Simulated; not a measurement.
# V_Li (site 1) (−1) in a 72-atom cell of Li3As (P6_3/mmc), part 2 of 2

Aim: the structure, spin and electronic states of V_Li (site 1) in Li3As (P6_3/mmc) with charge −1. The model is a cell of 72 host atoms with 1 Li taken out.

Plane-wave PAW DFT, PBEsol; relaxation and single points of a defect supercell at fixed charge in a uniform background.

So far: The structure; Geometry, PBEsol.

## (3) Single point on the relaxed structure

Level of this step: plane-wave PAW DFT, PBEsol; single point of a charged defect supercell on the structure relaxed with PBEsol.

The relaxed structure is kept and the sampling changed to a 2×2×2 shifted mesh. This run also reports how far each state near the gap is spread.

The sampling is now a 2×2×2 shifted mesh.

File qm1.point/input.yaml:

```yaml
crystal:
  checkpoint: "../qm1.relax.run"
  host: checkpoint
total_charge: -1
basis:
  ecutwfc: 420
  xc_grid: 2
hamiltonian:
  xc: pbesol
kpoints:
  mp_grid: { grid: [2, 2, 2], shift: [0.5, 0.5, 0.5] }
scf:
  occupations: { method: fermi_dirac, width: 0.01 }
  max_iter: 100
output:
  forces: true
  eigenvalues: true
  charged_corrections:
    epsilon: [7.53, 7.53, 7.64]
    static_epsilon: [12.05, 12.05, 12.2]
    defect_position: [0.555556, 0.444444, 0.414785]
  eigenstates: { localisation: true }
  populations: true
  band_densities: [{ bands: [v1, v1] }, { bands: [c1, c1] }]
  write_density: true
  write_potential: true
  volumetric_format: npy
  elf: true
checkpoint:
  read: "../qm1.relax.run"
  write: "../qm1.point.run"
  compress: false
  write_wavefunctions: false
  write_every: 100000
```

Command:

```sh
dft run input.yaml --threads 4 --pin off --max-ram 6594MiB --backend cpu --events-out ev --progress --plain --runs-dir out
```

Numbers of over 12 decimals in the logs are rounded to 6 here.

What it wrote:

```text
[...]
crystal.checkpoint: the structure is that of <dir>, a `relax` run, at its step 7: its result, under pbesol at a charge of -1 e; 71 atoms read, 0 with a starting moment; crystal.structure_sha256 for this input is
[...]
Crystal: 71 atoms, lattice volume = 1128.987 Å³
Basis set: ecut = 420 eV, 22093 PW (Γ), exchange–correlation on 180×180×108 points (8 copies of the dense FFT grid, shifted against one another)
Bands: 286, of which v1, the nominal top of the filled ones, is band 215 counted from 1 (214 counted from 0)
Symmetry: 1 space group operations
[...]
k-points: 4 of 8 (time reversal used)
[...]
iter 1 solved again at ethr=5.11e-5 eV; its pass at ethr=3.10e-3 eV (dr2=2.20e-1 eV) is discarded
[...]
SCF iter   8: F=-97438.729135 eV  HF=-97438.729135 eV  |F-HF|=6.50e-8  |Δ(HF+E_count)|=   6.40e-9  Δρ=1.13e-6  dr2=3.34e-8  ethr=2.33e-11  ⟨swp⟩=14.0  Hψ=9185  notcnv=0
SCF 1 converged in 8 iterations: F = -97438.729135 eV  dr2 = 3.34e-8
[...]
SCF converged after 8 iterations
Free energy (F): -97438.729135 eV
[...]
Internal energy: -97438.729135 eV  (E = F + TS)
E sigma→0 (E₀):  -97438.729135 eV
Fermi energy:    4.957718 eV
[...]
--- Forces (eV/Å), atoms counted from 1 ---
  atom   1  Li     0.00576744    -0.00288486     0.00875432
  atom   2  Li     0.00076056    -0.00036497    -0.01417480
  [... 24 atoms left out ...]
  atom  27  Li    -0.00148123    -0.01818401     0.04129400
  [... 3 atoms left out ...]
  atom  31  As     0.00287675     0.14915900     0.05001718
  [... 1 atom left out ...]
  atom  33  Li     0.00576395     0.00537160     0.01379914
  [... 1 atom left out ...]
  atom  35  Li    -0.01630785     0.00717458     0.04130437
  atom  36  Li    -0.00047561    -0.00042483    -0.12919577
  [... 2 atoms left out ...]
  atom  39  As    -0.00028104     0.00120595    -0.26968050
  [... 16 atoms left out ...]
  atom  56  Li    -0.00957418     0.00595897     0.01306086
  [... 1 atom left out ...]
  atom  58  Li     0.01615823     0.01035500     0.04156970
  [... 3 atoms left out ...]
  atom  62  As    -0.12736383    -0.07671039     0.05345649
  [... 1 atom left out ...]
  atom  64  Li    -0.00184813    -0.00758522     0.01336986
  [... 7 atoms left out ...]
  max |Σ_I F_I| component: 7.78e-6 eV/Å
[...]
F Makov-Payne    = n/a  (the rows are of the electrons' constant alone; dft place-levels tells what screens the charge)
[...]
--- Band table (eV) ---
[...]
[... further k-points left out ...]
--- Löwdin populations: 71 sites ---
  site symbol       q [e]
     0     Li      2.4087
     1     Li      2.4090
  [... 24 atoms left out ...]
    26     Li      2.4068
  [... 3 atoms left out ...]
    30     As     16.5656
  [... 1 atom left out ...]
    32     Li      2.4069
  [... 1 atom left out ...]
    34     Li      2.4066
    35     Li      2.3980
  [... 2 atoms left out ...]
    38     As     16.5507
  [... 16 atoms left out ...]
    55     Li      2.4071
  [... 1 atom left out ...]
    57     Li      2.4068
  [... 3 atoms left out ...]
    61     As     16.5654
  [... 1 atom left out ...]
    63     Li      2.4072
  [... 7 atoms left out ...]
  spilling = 0.010395 (of n_electrons = 430.000000)
--- Band densities, each state counted as filled ---
  window                                       electrons  max residual (eV)  cut levels
  bands: [v1, v1]                               2.000000             2.2e-9           0
  bands: [c1, c1]                               2.000000             1.1e-4           0
```

Wall time 2.4 min (4 threads of Arm Neoverse V1, shared host); peak memory 5.2 GiB.

In the SCF lines HF is the Harris–Foulkes energy and dr2 the Hartree energy of the density residual, in eV; the loop may stop once dr2 is under the threshold and the program's other checks hold. Hψ counts applications of the Hamiltonian.

Under PBEsol at a 2×2×2 shifted mesh the largest force component on this structure is 0.31 eV/Å, so it isn't at rest in these settings.

From eigenstates.tsv, first k-point; energies on the run's zero. The participation number counts the atoms that a state is spread over, of 71; bands count from 0.

```csv
spin,band,energy (eV),occupation,participation,largest share on,share
both,209,3.505,2.00,39.8,As39,0.07
both,210,3.658,2.00,22.4,As39,0.15
both,211,3.763,2.00,39.0,As24,0.05
both,212,3.798,2.00,36.2,As23,0.06
both,213,3.836,2.00,32.6,As39,0.08
both,214,4.052,2.00,39.1,As38,0.05
both,215,5.847,0.00,65.5,Li18,0.03
both,216,5.972,0.00,58.7,Li2,0.04
both,217,6.002,0.00,66.3,Li10,0.03
both,218,6.031,0.00,60.2,Li26,0.04
both,219,6.421,0.00,55.4,Li49,0.03
```

Under PBEsol at the first k-point of a 2×2×2 shifted mesh, the highest filled state is spread over 39 of 71 atoms, and the lowest empty one, 1.79 eV above it, is spread over 65 of 71 atoms.

Löwdin populations of the atoms near the centre, and their excess over far atoms of the same element, which can also hold differences between inequivalent host sites (the log counts sites from 0):

| atom | distance from the centre (Å) | electrons | excess |
| --- | --- | --- | --- |
| Li36 | 2.19 | 2.398 | -0.011 |
| Li58 | 2.45 | 2.407 | -0.002 |
| Li27 | 2.46 | 2.407 | -0.002 |
| Li35 | 2.46 | 2.407 | -0.002 |
| Li56 | 2.71 | 2.407 | -0.002 |
| Li64 | 2.71 | 2.407 | -0.002 |
| Li33 | 2.71 | 2.407 | -0.002 |
| As39 | 2.84 | 16.551 | 0.004 |

Smooth density of the highest filled band in the ac plane at fractional y = 0.444, through the centre, with atoms of Li and As within 0.45 Å of it.

Ten even steps from '0' (-0.33 × 1e-2 Å⁻³) to '9' (1.29 × 1e-2 Å⁻³), each cell a mean:
```
2222222222222222222222222222222222222
2222222222222222233222333222222222222
2222233222332222345423554322233322233
3222355423543222468523785322345532454
3223478424764222479601796322358732576
4223588303874222469733675322369810586
3223467424764222356532443222357733575
3222345323443222233322232222235532444
2222233222332222222222222222223322233
2222222222222222222222222222222222222
2222222222222222222222222222222222222
2222222222222222222222222222222222222
2222222222222222222222222222222222222
3333222222222333222222222233322222222
3444322222233444322222223344432222223
4565432222234566432222223455543222223
5665432222234676532222223566543222223
4554332222234565432222223455533222223
3333322222223444332222223344332222222
2222222222222333222222222233322222222
2222222222222222222222222222222222222
2222222222222222222222222222222222222
```
Columns run along a (13.0 Å), rows up along c (7.7 Å). Atoms in or near the plane, at fractional coordinates: Li at (0.22, 0.08), Li at (0.23, 0.41), As at (0.22, 0.74), Li at (0.56, 0.13), As at (0.56, 0.78), Li at (0.89, 0.08), Li at (0.89, 0.41), As at (0.89, 0.74).

Smooth density of the lowest empty band in the ac plane at fractional y = 0.444, through the centre, with atoms of Li and As within 0.45 Å of it.

Values in units of 1e-3 Å⁻³, 12 rows by 16 columns, each cell a mean:
```
3.9 3.7 1.8 0.7 1.9 2.3 1.7 0.8 1.1 2.1 1.8 2.1 1.9 0.9 0.8 2.6
3.0 2.4 1.1 1.7 3.0 2.0 1.1 0.8 2.0 2.4 1.5 1.3 1.3 1.0 1.8 3.0
1.1 0.8 1.3 0.9 1.8 0.8 0.4 0.8 0.7 0.8 0.7 0.4 0.8 1.5 1.1 2.0
0.6 0.5 1.5 1.2 1.5 1.2 1.1 0.9 1.3 2.4 1.9 1.3 1.0 1.6 1.2 1.3
1.8 1.5 0.9 1.4 2.5 2.7 2.6 1.4 0.6 1.5 2.4 2.8 1.9 1.1 1.8 1.9
2.4 2.1 0.9 0.5 2.0 3.1 3.2 1.8 0.5 0.6 1.9 3.1 2.4 1.0 0.8 1.7
2.2 2.2 1.4 0.6 1.5 2.4 2.6 1.6 0.5 0.4 1.3 2.6 2.5 1.2 0.6 1.4
1.8 2.0 1.2 0.4 0.7 1.4 1.5 0.9 0.3 0.2 0.8 1.7 1.8 0.9 0.3 0.9
1.0 1.1 0.4 0.1 0.2 0.6 0.6 0.3 0.1 0.1 0.3 0.7 0.8 0.3 0.1 0.3
0.9 1.0 0.6 0.1 0.3 0.8 1.0 0.6 0.2 0.2 0.4 0.8 0.8 0.3 0.1 0.5
2.2 2.4 1.9 0.6 0.9 1.4 1.5 1.0 0.4 0.5 1.0 1.4 1.5 1.0 0.6 1.4
3.4 3.5 2.4 0.6 1.3 1.8 1.7 0.9 0.4 0.9 1.4 1.9 2.0 1.2 0.6 2.2
```
Columns run along a (13.0 Å), rows up along c (7.7 Å). Atoms in or near the plane, at fractional coordinates: Li at (0.22, 0.08), Li at (0.23, 0.41), As at (0.22, 0.74), Li at (0.56, 0.13), As at (0.56, 0.78), Li at (0.89, 0.08), Li at (0.89, 0.41), As at (0.89, 0.74).

ELF in the ac plane at fractional y = 0.444, through the centre, with atoms of Li and As within 0.45 Å of it. It is the smooth field of the valence electrons, not physical close to the nuclei.

Ten even steps from '0' (0.24 × 1e-1) to '9' (9.79 × 1e-1), each cell a mean:
```
1001133212221100245677653100123211232
3101356666653101467777775310246666665
4212577777775212577655677411367777776
5213676656776313676422577522477655677
6324776313676423676311467522577522467
6324775212577423676423577522576411367
6324776424677422577655677422577532467
5213677666776311467766776312477666677
4102567777765200156666664101367777776
2001345555543100023455431000135555654
1001121000111100001122110000111100111
1222100263001221100000000122210055101
3454300798103454310000012345420399401
5666520496015666531000024566640178203
6777641010036777642000135677752001015
7777652000256777652000135777764100135
7777653101356777752000036777764210136
7777642000256777741154016777764100025
6776530142036677630599204677652034004
5565410797114555410398202455530299402
2333200697002333210021001233310299401
1111100131001111112211221111110022001
```
Columns run along a (13.0 Å), rows up along c (7.7 Å). Atoms in or near the plane, at fractional coordinates: Li at (0.22, 0.08), Li at (0.23, 0.41), As at (0.22, 0.74), Li at (0.56, 0.13), As at (0.56, 0.78), Li at (0.89, 0.08), Li at (0.89, 0.41), As at (0.89, 0.74).

From the caveats of place-levels on the PBEsol run of this state at a 2×2×2 shifted mesh, each cut to its opening words:

- charge −1: how wide its charge is, is not read beside other atoms or cores, and a band state would take no correction
- charge −1: the host's ions (past the first shell or, of a walk that freed a part, those that it held) aren't shown at rest: they stand up to 0.218 Å off their sites, 0.31 [...]
- charge −1: its sublattices stand up to 0.0484 Å off the host's, which by the two runs' forces adds about +0.02 eV to its energy against the host's, and moves the band [...]
- charge −1: its displacements don't fall off away from the defect: farther atoms stand 0.068 Å off the host's places

## (4) Outcome

```yaml
charge: −1
total_moment: none, the run has no spin polarisation
energy_gained_in_the_first_finished_relaxation_of_this_state_as_set_up: 0.72 eV, from the randomly displaced start
largest_displacement_from_the_ideal_sites: 0.37 Å
atoms_nearest_to_the_centre: Li 2.19, Li 2.45, Li 2.46, Li 2.46, Li 2.71, Li 2.71, Li 2.71 Å
correction_by_place_levels_image_charge_and_alignment_pbesol: 0.19 eV
highest_filled_state_at_the_first_k_point: spread over 39 of 71 atoms
lowest_empty_state_at_the_first_k_point: 1.79 eV above it, spread over 65 of 71 atoms
```

**Reading.** At charge −1 the cell relaxes by 0.72 eV from its start (a figure that depends in part on that start) in its first finished relaxation; after the last one (PBEsol) atoms stand up to 0.37 Å from the ideal sites; at the first k-point the highest filled state is spread over 39 of 71 atoms and the lowest empty one lies 1.79 eV above it. place-levels (PBEsol) holds charge −1 at 0 μB, and puts (0/−1) at 0.00 eV (with band filling) above the valence top, with a gap of 0.55 eV. The energy fell by 0.722 eV from the randomly displaced start; against the sites as typed, Li58 ends farthest off, by 0.37 Å, once the mean shift is taken out. Limits: the images are only 7.7 Å apart; PBEsol makes the gap too small and tends to spread out bound carriers; force components of up to 0.31 eV/Å remain in a run at the final settings.

[Logs are printed without paths, hosts, clocks, repeated set-up lines and the standing remarks that a program may print on its own settings, such as how far it seeks lower states.]

[Hosts, paths, dates, database ids (printed as entryN), source tags and the programs' standing remarks are cut or masked in the printed files.]

[A defect's name tells the site on which it was built; relaxed atoms can leave that site.]

[For some hosts the program warned that the k-mesh of the response run may be too coarse for force constants and the static dielectric constant; such warnings are not shown here.]
